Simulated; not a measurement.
## TaN (Fm-3m): optical mode 1 T1u, moving along [-110] against strain, fitted and tested on a withheld row

System: TaN (Fm-3m), 1 N and 1 Ta in the cell. From the study “TaN (Fm-3m): modes against uniaxial strain along [110]”.

Method: DFT PBEsol, scalar-relativistic, plane waves, PAW; PAW set soft_1. Settings shared by all rows: cutoff 420 eV, 16×16×16 k-mesh. These are harmonic frequencies at zero temperature: anharmonic shifts, linewidths and thermal expansion are left out. Spin-orbit coupling is left out, which can matter for the heavy elements here. The PAW files were made for PBE; the program adapts parts of them to the functional of the run, but their partial waves stay those of PBE, an approximation that was not tested in this session. Only the zone centre was solved, so an instability at another wavevector cannot show here.

Optical modes are counted from below at rest and tracked from member to member by their patterns, and modes that stay within 0.3 cm⁻¹ of each other stand once; labels, where given, are those at rest; the edges not held and the atoms are relaxed in each cell; all runs use 16×16×16 k points and Methfessel-Paxton smearing of 0.2 eV.

The table, with one value held back:

```csv
strain (%),"optical mode 1 T1u, moving along [-110] (cm⁻¹)"
-4,450.72
-3,441.72
-2,430.84
-1,419.01
0,407.61
1,399.19
2,393.21
3,386.48
4,?
```

Q: Fit the rows given and predict the optical mode 1 T1u, moving along [-110] at strain = 4 %.

**Law.** A mode that keeps its pattern shifts smoothly with strain, linearly at first; a cubic holds the slope and its change. In symbols, ω = c0 + c1 x + c2 x² + c3 x³, x in %, with optical mode 1 T1u, moving along [-110] in cm⁻¹.

**Fit.** Least squares on 8 rows gives c0 = 408.645, c1 = -10.1211, c2 = 0.61357 and c3 = 0.12278.

```csv
strain (%),computed,fit,computed − fit
-4,450.72,451.089,-0.369
-3,441.72,441.215,0.505
-2,430.84,430.359,0.481
-1,419.01,419.257,-0.247
0,407.61,408.645,-1.035
1,399.19,399.260,-0.070
2,393.21,391.839,1.371
3,386.48,387.119,-0.639
```

At zero strain the mode shifts by -10.1 cm⁻¹, or -2.48 %, for each percent of strain.

**Prediction.** At strain = 4 % the law predicts 385.836 cm⁻¹. The computed value is 378.25 cm⁻¹, 7.586 below the prediction (2.0 % of it). The row lies beyond the fitted rows, so this is an extrapolation. The miss is 11 times the rms residual of the fit, 0.711.

So the prediction fails: the law follows the fitted rows but not this one.

Wall times in the study that this comes from, which may hold more runs than are used here (PBEsol, TaN, 2 atoms, k-mesh 16×16×16, cutoff 420 eV), all on 4 threads of Arm Neoverse V2, shared host:

| run | runs | wall time |
| --- | --- | --- |
| cell relaxation | 10 | 1.8 to 21 s each |
| DFPT phonons | 9 | 7.6 to 33 s each |

[Logs are printed without paths, hosts, clocks, repeated set-up lines and the standing remarks that a program may print on its own settings, such as how far it seeks lower states.]

[Hosts, paths, dates, database ids (printed as entryN), source tags and the programs' standing remarks are cut or masked in the printed files.]
